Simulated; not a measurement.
# TlFe2S2: parallel and opposed starts, part 2 of 2

Wanted: the moments of TlFe2S2 and the energy of each order that was tried.

Plane-wave spin-polarised DFT; first run at LDA with U = 4.5 eV on Fe d; each input names its own settings.

So far, largest site moment (μB): step 2 (start 1: ferro ++) 2.96; step 3 (start 2: antiferro +−) 2.75.

In doubt: warnings of the run leave room for a lower electronic state (step 8), so energies may not be the lowest and differences between runs may mislead; couplings from runs with rigid moments are approximate, which bears on exchange couplings and what follows from them.

**4. Run 3 (antiferro q=(0,0,1/2) +−+−)**

Level of this step: LDA with U = 4.5 eV on Fe d; plane-wave spin-polarised DFT, collinear, default PAW files, self-consistent single point.

Wavevectors q are in fractions of the reciprocal vectors of the first cell as typed.

To compare like with like, the orbital state of the lowest run so far is carried over.

This order needs a doubled cell of 10 atoms.

Contents of input.yaml:

```yaml
crystal:
  lattice:
    - [-1.813012, 1.813012, 7.264464]
    - [1.813012, -1.813012, 7.264464]
    - [3.626024, 3.626024, -14.528928]
  atoms:
    - { symbol: Tl, position: [0.0, 0.0, 0.0] }
    - { symbol: Tl, position: [0.0, 0.0, 0.5] }
    - { symbol: Fe, position: [0.75, 0.25, 0.25], spin: 4.0 }
    - { symbol: Fe, position: [0.75, 0.25, 0.75], spin: -4.0 }
    - { symbol: Fe, position: [0.25, 0.75, 0.25], spin: 4.0 }
    - { symbol: Fe, position: [0.25, 0.75, 0.75], spin: -4.0 }
    - { symbol: S, position: [0.647283, 0.647283, 0.0] }
    - { symbol: S, position: [0.647283, 0.647283, 0.5] }
    - { symbol: S, position: [0.352717, 0.352717, 0.0] }
    - { symbol: S, position: [0.352717, 0.352717, 0.5] }
magnetization:
  spin_polarized: true
kpoints:
  mp_grid: { grid: [10, 10, 5] }
hamiltonian:
  xc: lda
  hubbard:
    occupation_matrices:
      a1_more:
        matrix:
          - [0.982, 0.0, 0.0, 0.0, 0.0]
          - [0.0, 0.9762, 0.0, 0.0, 0.0]
          - [0.0, 0.0, 0.9762, 0.0, 0.0]
          - [0.0, 0.0, 0.0, 0.9872, 0.0]
          - [0.0, 0.0, 0.0, 0.0, 0.9817]
      a1_less:
        matrix:
          - [0.8623, 0.0, 0.0, 0.0, 0.0]
          - [0.0, 0.1448, 0.0, 0.0, 0.0]
          - [0.0, 0.0, 0.1448, 0.0, 0.0]
          - [0.0, 0.0, 0.0, 0.0911, 0.0]
          - [0.0, 0.0, 0.0, 0.0, 0.5952]
      a2_more:
        matrix:
          - [0.982, 0.0, 0.0, 0.0, 0.0]
          - [0.0, 0.9762, 0.0, 0.0, 0.0]
          - [0.0, 0.0, 0.9762, 0.0, 0.0]
          - [0.0, 0.0, 0.0, 0.9872, 0.0]
          - [0.0, 0.0, 0.0, 0.0, 0.9817]
      a2_less:
        matrix:
          - [0.8623, 0.0, 0.0, 0.0, 0.0]
          - [0.0, 0.1448, 0.0, 0.0, 0.0]
          - [0.0, 0.0, 0.1448, 0.0, 0.0]
          - [0.0, 0.0, 0.0, 0.0911, 0.0]
          - [0.0, 0.0, 0.0, 0.0, 0.5952]
    sites:
      - { site: 2, l: d, u_eff: 4.5, starting_ns: [{ spin: up, occupation_matrix: a1_more }, { spin: down, occupation_matrix: a1_less }] }
      - { site: 3, l: d, u_eff: 4.5, starting_ns: [{ spin: up, occupation_matrix: a1_less }, { spin: down, occupation_matrix: a1_more }] }
      - { site: 4, l: d, u_eff: 4.5, starting_ns: [{ spin: up, occupation_matrix: a2_more }, { spin: down, occupation_matrix: a2_less }] }
      - { site: 5, l: d, u_eff: 4.5, starting_ns: [{ spin: up, occupation_matrix: a2_less }, { spin: down, occupation_matrix: a2_more }] }
    projectors: ortho-atomic
scf:
  occupations: { method: fermi_dirac, width: 0.1 }
  lower_state_search: "off"
checkpoint:
  write: ground.run
  compress: false
  write_wavefunctions: false
  write_every: 100000
```

Command:

```sh
$ dft run input.yaml --threads 4 --pin off --max-ram 8192MiB --backend cpu --events-out ev --progress --plain --runs-dir out
```

Numbers of over 12 decimals in the logs are rounded to 6 here.

The program printed:

```text
[...]
Crystal: 10 atoms, lattice volume = 191.027 Å³
Basis set: ecut = 420 eV, 3765 PW (Γ), FFT grids on a1+a2+a3, a2, −a1+a2
Bands: 78, of which v1, the nominal top of the filled ones, is band 57 counted from 1 (56 counted from 0)
Symmetry: 8 space group operations
[...]
k-points: 93 of 500
[...]
Starting moments: Σ|m| = 16 μB on 4 of 10 sites
[...]
Free energy (F): -43443.339371 eV
[...]
Internal energy: -43443.215338 eV  (E = F + TS)
E sigma→0 (E₀):  -43443.277354 eV
Entropy (-TS):   -0.124033 eV (-12.403 meV/atom)
Fermi energy:    10.066978 eV
[...]
--- Specified on-site occupations, and those of the state reported ---
  electrons in the specified blocks: 26.9660 specified, 27.0628 found
[...]
Occupation matrices written to <dir>
[key lines of the parts left out:]
SCF converged after 15 iterations
Magnetization: 0.0000 μB (57.0000 up, 57.0000 down)
```

It took 31 s on 4 threads of Arm Neoverse V2, shared host; peak memory 2.1 GiB; 2 min of CPU time.

Site moment by atom:

```tsv
atom	site moment (μB)
Tl1	0.00
Tl2	0.00
Fe3	2.84
Fe4	-2.84
Fe5	2.84
Fe6	-2.84
S7	0.00
S8	0.00
S9	0.00
S10	0.00
```

The run ends antiferromagnetic, with moments up to 2.84 μB, 2.97 meV an atom above the first run in free energy.

**5. Order 4, typed as antiferro q=(0,1/2,0) +−+−**

A self-consistent run from these starting moments shows which magnetic state they lead to.

To compare like with like, the orbital state of the lowest run so far is carried over.

This order needs a doubled cell of 10 atoms.

This run holds the same structure in another cell (b 7.704 → 15.407 Å, c 15.407 → 7.704 Å).

input.yaml, the sections that differ from step 4:

```yaml
crystal:
  lattice:
    - [-1.813012, 1.813012, 7.264464]
    - [3.626024, -3.626024, 14.528928]
    - [1.813012, 1.813012, -7.264464]
  atoms:
    - { symbol: Tl, position: [0.0, 0.0, 0.0] }
    - { symbol: Tl, position: [0.0, 0.5, 0.0] }
    - { symbol: Fe, position: [0.75, 0.125, 0.5], spin: 4.0 }
    - { symbol: Fe, position: [0.75, 0.625, 0.5], spin: -4.0 }
    - { symbol: Fe, position: [0.25, 0.375, 0.5], spin: 4.0 }
    - { symbol: Fe, position: [0.25, 0.875, 0.5], spin: -4.0 }
    - { symbol: S, position: [0.647283, 0.3236415, 0.0] }
    - { symbol: S, position: [0.647283, 0.8236415, 0.0] }
    - { symbol: S, position: [0.352717, 0.1763585, 0.0] }
    - { symbol: S, position: [0.352717, 0.6763585, 0.0] }
kpoints:
  mp_grid: { grid: [10, 5, 10] }
# magnetization, hamiltonian, scf, checkpoint: as in step 4
```

The program printed:

```text
[...]
Crystal: 10 atoms, lattice volume = 191.027 Å³
Basis set: ecut = 420 eV, 3737 PW (Γ), FFT grids on a1+a3, a2+2a3, a3
Bands: 78, of which v1, the nominal top of the filled ones, is band 57 counted from 1 (56 counted from 0)
Symmetry: 4 space group operations
[...]
k-points: 141 of 500
[...]
Starting moments: Σ|m| = 16 μB on 4 of 10 sites
[...]
Free energy (F): -43443.499229 eV
[...]
Internal energy: -43443.443687 eV  (E = F + TS)
E sigma→0 (E₀):  -43443.471458 eV
Entropy (-TS):   -0.055542 eV (-5.554 meV/atom)
Fermi energy:    10.200622 eV
[...]
--- Specified on-site occupations, and those of the state reported ---
  electrons in the specified blocks: 26.9660 specified, 27.0584 found
[...]
Occupation matrices written to <dir>
[key lines of the parts left out:]
SCF converged after 21 iterations
Magnetization: 0.0000 μB (57.0000 up, 57.0000 down)
```

The job ended after 57 s (4 threads; peak memory 2.9 GiB; 3.8 min of CPU time).

The run ends antiferromagnetic, with moments up to 2.87 μB, 13.0 meV an atom below the first run in free energy.

**6. Order 5, typed as ferro ++**

A self-consistent run from these starting moments shows which magnetic state they lead to.

The same order again, its shells started from the orbital state of the lowest run.

Contents of input.yaml:

```yaml
crystal:
  lattice:
    - [-1.813012, 1.813012, 7.264464]
    - [1.813012, -1.813012, 7.264464]
    - [1.813012, 1.813012, -7.264464]
  atoms:
    - { symbol: Tl, position: [0.0, 0.0, 0.0] }
    - { symbol: Fe, position: [0.75, 0.25, 0.5], spin: 4.0 }
    - { symbol: Fe, position: [0.25, 0.75, 0.5], spin: 4.0 }
    - { symbol: S, position: [0.647283, 0.647283, 0.0] }
    - { symbol: S, position: [0.352717, 0.352717, 0.0] }
magnetization:
  spin_polarized: true
kpoints:
  mp_grid: { grid: [10, 10, 10] }
hamiltonian:
  xc: lda
  hubbard:
    occupation_matrices:
      a1_more:
        matrix:
          - [0.9704, 0.0064, 0.0, 0.0005, 0.0]
          - [0.0064, 0.9718, 0.0, -0.004, 0.0]
          - [0.0, 0.0, 0.9768, 0.0, 0.0036]
          - [0.0005, -0.004, 0.0, 0.9834, 0.0]
          - [0.0, 0.0, 0.0036, 0.0, 0.9727]
      a1_less:
        matrix:
          - [0.8957, 0.0062, 0.0, 0.0387, 0.0]
          - [0.0062, 0.1579, 0.0, -0.025, 0.0]
          - [0.0, 0.0, 0.1789, 0.0, 0.1315]
          - [0.0387, -0.025, 0.0, 0.1115, 0.0]
          - [0.0, 0.0, 0.1315, 0.0, 0.5455]
      a2_more:
        matrix:
          - [0.9704, 0.0064, 0.0, 0.0005, 0.0]
          - [0.0064, 0.9718, 0.0, -0.004, 0.0]
          - [0.0, 0.0, 0.9768, 0.0, 0.0036]
          - [0.0005, -0.004, 0.0, 0.9834, 0.0]
          - [0.0, 0.0, 0.0036, 0.0, 0.9727]
      a2_less:
        matrix:
          - [0.8957, 0.0062, 0.0, 0.0387, 0.0]
          - [0.0062, 0.1579, 0.0, -0.025, 0.0]
          - [0.0, 0.0, 0.1789, 0.0, 0.1315]
          - [0.0387, -0.025, 0.0, 0.1115, 0.0]
          - [0.0, 0.0, 0.1315, 0.0, 0.5455]
    sites:
      - { site: 1, l: d, u_eff: 4.5, starting_ns: [{ spin: up, occupation_matrix: a1_more }, { spin: down, occupation_matrix: a1_less }] }
      - { site: 2, l: d, u_eff: 4.5, starting_ns: [{ spin: up, occupation_matrix: a2_more }, { spin: down, occupation_matrix: a2_less }] }
    projectors: ortho-atomic
scf:
  occupations: { method: fermi_dirac, width: 0.1 }
  lower_state_search: "off"
checkpoint:
  write: ground.run
  compress: false
  write_wavefunctions: false
  write_every: 100000
```

The program printed:

```text
Warning: crystal.symmetry: narrowed to the stabiliser of the occupation matrices — unitary ops 16 → 4; lowered by the specified shells (site 1, l: d), (site 2, l: d); largest admitted image defect 4.4e-16, smallest excluded 1.3e-1 — at a splitting's scale: the group the occupation matrices' own texture admits
[...]
Crystal: 5 atoms, lattice volume = 95.514 Å³
[...]
Free energy (F): -21721.684554 eV
[...]
Internal energy: -21721.634949 eV  (E = F + TS)
E sigma→0 (E₀):  -21721.659752 eV
Entropy (-TS):   -0.049605 eV (-9.921 meV/atom)
Fermi energy:    9.962373 eV
[...]
--- Specified on-site occupations, and those of the state reported ---
  electrons in the specified blocks: 13.5292 specified, 13.4831 found
[...]
Occupation matrices written to <dir>
[key lines of the parts left out:]
SCF converged after 23 iterations
Magnetization: 6.6810 μB (31.8405 up, 25.1595 down)
```

Wall time 49 s (4 threads); peak memory 1.7 GiB.

The run ends ferromagnetic, with moments up to 2.96 μB.

It ends on the same state as the earlier run of this order.

**7. Run 6 (antiferro q=(0,0,1/2) +−+−)**

The same order again, its shells started from the orbital state of the lowest run.

input.yaml: that of step 6 with these lines changed.

```diff
@@ -4,9 +4,14 @@
     - [1.813012, -1.813012, 7.264464]
-    - [1.813012, 1.813012, -7.264464]
+    - [3.626024, 3.626024, -14.528928]
   atoms:
     - { symbol: Tl, position: [0.0, 0.0, 0.0] }
-    - { symbol: Fe, position: [0.75, 0.25, 0.5], spin: 4.0 }
-    - { symbol: Fe, position: [0.25, 0.75, 0.5], spin: 4.0 }
+    - { symbol: Tl, position: [0.0, 0.0, 0.5] }
+    - { symbol: Fe, position: [0.75, 0.25, 0.25], spin: 4.0 }
+    - { symbol: Fe, position: [0.75, 0.25, 0.75], spin: -4.0 }
+    - { symbol: Fe, position: [0.25, 0.75, 0.25], spin: 4.0 }
+    - { symbol: Fe, position: [0.25, 0.75, 0.75], spin: -4.0 }
     - { symbol: S, position: [0.647283, 0.647283, 0.0] }
+    - { symbol: S, position: [0.647283, 0.647283, 0.5] }
     - { symbol: S, position: [0.352717, 0.352717, 0.0] }
+    - { symbol: S, position: [0.352717, 0.352717, 0.5] }
 magnetization:
@@ -14,3 +19,3 @@
 kpoints:
-  mp_grid: { grid: [10, 10, 10] }
+  mp_grid: { grid: [10, 10, 5] }
 hamiltonian:
@@ -48,4 +53,6 @@
     sites:
-      - { site: 1, l: d, u_eff: 4.5, starting_ns: [{ spin: up, occupation_matrix: a1_more }, { spin: down, occupation_matrix: a1_less }] }
-      - { site: 2, l: d, u_eff: 4.5, starting_ns: [{ spin: up, occupation_matrix: a2_more }, { spin: down, occupation_matrix: a2_less }] }
+      - { site: 2, l: d, u_eff: 4.5, starting_ns: [{ spin: up, occupation_matrix: a1_more }, { spin: down, occupation_matrix: a1_less }] }
+      - { site: 3, l: d, u_eff: 4.5, starting_ns: [{ spin: up, occupation_matrix: a1_less }, { spin: down, occupation_matrix: a1_more }] }
+      - { site: 4, l: d, u_eff: 4.5, starting_ns: [{ spin: up, occupation_matrix: a2_more }, { spin: down, occupation_matrix: a2_less }] }
+      - { site: 5, l: d, u_eff: 4.5, starting_ns: [{ spin: up, occupation_matrix: a2_less }, { spin: down, occupation_matrix: a2_more }] }
     projectors: ortho-atomic
```

The program printed:

```text
Warning: crystal.symmetry: narrowed to the stabiliser of the occupation matrices — unitary ops 8 → 2, anti-unitary 8 → 2; lowered by the specified shells (site 2, l: d), (site 3, l: d), (site 4, l: d), (site 5, l: d); largest admitted image defect 4.4e-16, smallest excluded 1.3e-1 — at a splitting's scale: the group the occupation matrices' own texture admits
[...]
SCF iter  49: F=—  HF=-43443.339387 eV  |F-HF|=—  |Δ(HF+E_count)|=   6.30e-5  Δρ=1.41e-5 (↑1.41e-5 ↓1.41e-5)  dr2=2.74e-7  dr2_m=1.75e-7  M=0.000 μB ∫|m|=12.485 μB  β_m=1.00  ethr=7.02e-10  ⟨swp⟩=3.9  Hψ=46384  notcnv=0  defer=1511
SCF iter  50: F=—  HF=-43443.339373 eV  |F-HF|=—  |Δ(HF+E_count)|=   1.47e-5  Δρ=1.01e-5 (↑1.01e-5 ↓1.01e-5)  dr2=1.59e-7  dr2_m=8.62e-8  M=0.000 μB ∫|m|=12.485 μB  β_m=1.00  ethr=2.40e-10  ⟨swp⟩=3.7  Hψ=45920  notcnv=0  defer=1518
Error: SIGTERM received: cancelled by the caller after 50 completed SCF iterations
```

It took 4.1 min on 4 threads; peak memory 4.8 GiB.

Residual by cycle:

cycle, log10 residual and a bar from the least value:
```
        1        0.9 ##############################
        5       -1.5 #####################
       10       -2.5 #################
       14       -4.8 ########
       19       -4.9 #######
       23       -4.9 #######
       28       -5.0 #######
       32       -4.8 ########
       37       -4.7 ########
       41       -5.3 ######
       46       -5.6 #####
       50       -6.8
```

The run was cut off at its time limit.

After 50 cycles the residual stands at 1.6e-7.

The program's message: “Error: SIGTERM received: cancelled by the caller after 50 completed SCF iterations”

**8. Order 7, typed as antiferro +−**

The same order again, its shells started from the orbital state of the lowest run.

Contents of input.yaml:

```yaml
crystal:
  lattice:
    - [-1.813012, 1.813012, 7.264464]
    - [1.813012, -1.813012, 7.264464]
    - [1.813012, 1.813012, -7.264464]
  atoms:
    - { symbol: Tl, position: [0.0, 0.0, 0.0] }
    - { symbol: Fe, position: [0.75, 0.25, 0.5], spin: 4.0 }
    - { symbol: Fe, position: [0.25, 0.75, 0.5], spin: -4.0 }
    - { symbol: S, position: [0.647283, 0.647283, 0.0] }
    - { symbol: S, position: [0.352717, 0.352717, 0.0] }
magnetization:
  spin_polarized: true
kpoints:
  mp_grid: { grid: [10, 10, 10] }
hamiltonian:
  xc: lda
  hubbard:
    occupation_matrices:
      a1_more:
        matrix:
          - [0.9704, 0.0064, 0.0, 0.0005, 0.0]
          - [0.0064, 0.9718, 0.0, -0.004, 0.0]
          - [0.0, 0.0, 0.9768, 0.0, 0.0036]
          - [0.0005, -0.004, 0.0, 0.9834, 0.0]
          - [0.0, 0.0, 0.0036, 0.0, 0.9727]
      a1_less:
        matrix:
          - [0.8957, 0.0062, 0.0, 0.0387, 0.0]
          - [0.0062, 0.1579, 0.0, -0.025, 0.0]
          - [0.0, 0.0, 0.1789, 0.0, 0.1315]
          - [0.0387, -0.025, 0.0, 0.1115, 0.0]
          - [0.0, 0.0, 0.1315, 0.0, 0.5455]
      a2_more:
        matrix:
          - [0.9704, 0.0064, 0.0, 0.0005, 0.0]
          - [0.0064, 0.9718, 0.0, -0.004, 0.0]
          - [0.0, 0.0, 0.9768, 0.0, 0.0036]
          - [0.0005, -0.004, 0.0, 0.9834, 0.0]
          - [0.0, 0.0, 0.0036, 0.0, 0.9727]
      a2_less:
        matrix:
          - [0.8957, 0.0062, 0.0, 0.0387, 0.0]
          - [0.0062, 0.1579, 0.0, -0.025, 0.0]
          - [0.0, 0.0, 0.1789, 0.0, 0.1315]
          - [0.0387, -0.025, 0.0, 0.1115, 0.0]
          - [0.0, 0.0, 0.1315, 0.0, 0.5455]
    sites:
      - { site: 1, l: d, u_eff: 4.5, starting_ns: [{ spin: up, occupation_matrix: a1_more }, { spin: down, occupation_matrix: a1_less }] }
      - { site: 2, l: d, u_eff: 4.5, starting_ns: [{ spin: up, occupation_matrix: a2_less }, { spin: down, occupation_matrix: a2_more }] }
    projectors: ortho-atomic
scf:
  occupations: { method: fermi_dirac, width: 0.1 }
  lower_state_search: "off"
checkpoint:
  write: ground.run
  compress: false
  write_wavefunctions: false
  write_every: 100000
```

The program printed:

```text
[...]
Crystal: 5 atoms, lattice volume = 95.514 Å³
Basis set: ecut = 420 eV, 1877 PW (Γ), FFT grids on a1+a3, a2+a3, a3
Bands: 39, of which v1, the nominal top of the filled ones, is band 29 counted from 1 (28 counted from 0)
Symmetry: 2 space group operations
k-points: 282 of 1000 (time reversal used)
[...]
Free energy (F): -21721.422755 eV
[...]
Internal energy: -21721.314469 eV  (E = F + TS)
E sigma→0 (E₀):  -21721.368612 eV
Entropy (-TS):   -0.108286 eV (-21.657 meV/atom)
Fermi energy:    10.167463 eV
[...]
--- Specified on-site occupations, and those of the state reported ---
  electrons in the specified blocks: 13.5292 specified, 13.5605 found
[...]
Occupation matrices written to <dir>
[key lines of the parts left out:]
SCF converged after 30 iterations
Magnetization: -0.0000 μB (28.5000 up, 28.5000 down)
```

The job ended after 1.9 min (4 threads; peak memory 1.8 GiB; 7.4 min of CPU time).

The run ends antiferromagnetic, with moments up to 2.75 μB, 52.4 meV an atom above the first run in free energy.

It ends on the same state as the earlier run of this order.

**9. Ranking**

Lowest of the starts tried; no proof of the ground state. Ranking, by row:

```tsv
typed order	final state	order kept	energy over the lowest (meV an atom)	energy (meV a magnetic atom)	largest moment (μB)	net moment (μB a cell)	atoms
antiferro q=(0,1/2,0) +-+-	antiferromagnetic	yes	0	0	2.87	0	10
ferro ++	ferromagnetic	yes	13.01	32.53	2.959	6.681	5
antiferro q=(0,0,1/2) +-+-	antiferromagnetic	yes	15.99	39.96	2.838	0	10
antiferro +-	antiferromagnetic	yes	65.37	163.4	2.745	0	5
```

**10. Check by the couplings**

Couplings from a run on the lowest state (rigid moments), the nearest shells, then any above a tenth of the largest J:

```tsv
pair	distance (Å)	mean J (meV)	range within the shell (meV)
Fe–Fe	2.56	11.2	39
Fe–Fe	3.63	-3.19	0.12
Fe–Fe	5.13	-0.201	0
Fe–Fe	5.73	0.662	1.6
Fe–Fe	7.25	0.413	1.1
Fe–Fe	7.26	-0.115	0.095
Fe–Fe	7.69	0.230	0.39
Fe–Fe	7.70	-0.152	0.072
```

With E = −Σ J e·e over ordered pairs, summed pair by pair out to 10.26 Å, the orders cost (meV a magnetic atom):

```tsv
typed order	self-consistent	from the couplings
antiferro q=(0,1/2,0) +-+-	0.0	0.0
ferro ++	32.5	41.8
antiferro q=(0,0,1/2) +-+-	40.0	65.3
antiferro +-	163.4	141.9
```

**11. Summary of results**

```yaml
lowest_state_found: antiferromagnetic (typed antiferro q=(0,1/2,0) +−+−)
largest_site_moment_in_that_state: 2.87 μB
net_moment_a_cell_in_that_state: 0 μB
next_state: ferromagnetic, 32.5 meV a magnetic atom higher
```

What this shows: Of the runs that finished, the antiferromagnetic state from the start «antiferro q=(0,1/2,0) +−+−» lies lowest, with moments up to 2.87 μB, 33 meV a magnetic atom below the next, a ferromagnetic state. The couplings rank the orders as the self-consistent runs do; the largest miss is 25.3 meV, on an order at 40.0 meV. These are free energies at a smearing of 0.1 eV; extrapolated to zero width the step to the next state is 38.0 meV a magnetic atom.

What this leaves open: Only free energies at a smearing of 0.1 eV are compared; with states at the Fermi level the differences shift at zero width. Only 4 distinct collinear end states were compared; further patterns, canted and longer-period orders are not in the ranking. The cell is a computed entry of a database, at its computed volume; whether it is the phase that this substance takes at low temperature was not checked, so the results belong to this structure alone. The program's own search for lower states was off in the run that this rests on.

[Logs and program files are shortened in this print: banners, set-up blocks, solver, clock and traceback lines can be left out without a mark of their own.]

[Logs are printed without paths, hosts, clocks, repeated set-up lines and the standing remarks that a program may print on its own settings, such as how far it seeks lower states.]

[Hosts, paths, dates, database ids (printed as entryN), source tags and the programs' standing remarks are cut or masked in the printed files.]

[Where a cell is said to come from a database of computed structures, the database is the Materials Project.]
